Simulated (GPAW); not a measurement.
# Calculated records

## Energy-loss spectra of MgO (Periclase) at finite momentum

It takes space group Fm-3m (No. 225, cubic). The conventional cell has a = 4.217 Å, b = 4.217 Å, c = 4.217 Å, α = 90.00°, β = 90.00°, γ = 90.00°. Nearest to Mg lie 6 O at 2.11 Å. Nearest to O lie 6 Mg at 2.11 Å. Farther neighbours and most contacts between anions are not listed.

```xyz
2
Lattice="0.0000 2.1085 2.1085 2.1085 0.0000 2.1085 2.1085 2.1085 0.0000" Properties=species:S:1:pos:R:3 pbc="T T T"
Mg    0.0000    0.0000    0.0000
O     2.1085    2.1085    2.1085
```

```
method                                                                                              : DFT, LDA, plane-wave PAW (GPAW data sets), scalar-relativistic, RPA, finite momentum transfer (and 3 further levels or steps)
program                                                                                             : GPAW 26.7.0
settings of one run                                                                                 : response mesh 16×16×16, line width 0.1 eV, local field cutoff 50 eV, cutoff 500 eV, momentum 0.161 Å⁻¹, RPA kernel
cost                                                                                                : 4 runs, 77 s in all on 1 thread of Arm Neoverse V1, shared host (the runs of this entry)
notes                                                                                               : The database entry behind the starting cell differs from later determinations by our own check (about 0.1 % long). The window ends at 30 eV, and stronger loss can lie above it. Excitons are missing, and the LDA gap shifts the onset of loss.
centre of weight of the strongest loss peak in the window (loss at finite momentum, q = 0.16 per Å) : 23.2 eV
centre of weight of the strongest loss peak in the window (loss with ALDA, q = 0.65 per Å)          : 23.3 eV
```

At q = 0.16 Å⁻¹ the loss function has distinct maxima near 13.0 eV, 20.0 eV and 23.2 eV.  Loss at finite momentum: the centre of weight of the main loss peak, taken over the points above half height, moves from 23.2 eV at q = 0.16 Å⁻¹ to 24.2 eV at 1.29 Å⁻¹.

### Energy-loss spectra of NaH at finite momentum

The structure is cubic, space group Fm-3m (No. 225). The conventional cell has a = 4.880 Å, b = 4.880 Å, c = 4.880 Å, α = 90.00°, β = 90.00°, γ = 90.00°. Na has 6 H at 2.44 Å nearest. Nearest to H lie 6 Na at 2.44 Å. Farther neighbours are not listed.

```xyz
2
Lattice="0.0000 2.4400 2.4400 2.4400 0.0000 2.4400 2.4400 2.4400 0.0000" Properties=species:S:1:pos:R:3 pbc="T T T"
Na    0.0000    0.0000    0.0000
H     2.4400    2.4400    2.4400
```

```
method                                                                                              : DFT, LDA, plane-wave PAW (GPAW data sets), scalar-relativistic, RPA, finite momentum transfer (and 3 further levels or steps)
program                                                                                             : GPAW 26.7.0
settings of one run                                                                                 : response mesh 14×14×14, line width 0.1 eV, local field cutoff 30 eV, cutoff 500 eV, momentum 0.159 Å⁻¹, RPA kernel
cost                                                                                                : 4 runs, 79 s in all on 1 thread of Arm Neoverse V1, shared host (the runs of this entry)
notes                                                                                               : The window ends at 30 eV, and stronger loss can lie above it. Excitons are missing, and the LDA gap shifts the onset of loss.
centre of weight of the strongest loss peak in the window (loss at finite momentum, q = 0.16 per Å) : 10.7 eV
centre of weight of the strongest loss peak in the window (loss with ALDA, q = 0.64 per Å)          : 11.6 eV
```

At q = 0.16 Å⁻¹ the loss function has distinct maxima near 9.1 eV, 10.2 eV, 11.2 eV and 12.9 eV.  Heights and fine structure depend on the k-mesh and the broadening typed.

[Machine, clock and banner lines and Python warnings are left out of the logs.]

[Logs are printed without paths, hosts, clocks, repeated set-up lines and the standing remarks that a program may print on its own settings, such as how far it seeks lower states.]

[Hosts, paths, dates, database ids (printed as entryN), source tags and the programs' standing remarks are cut or masked in the printed files.]
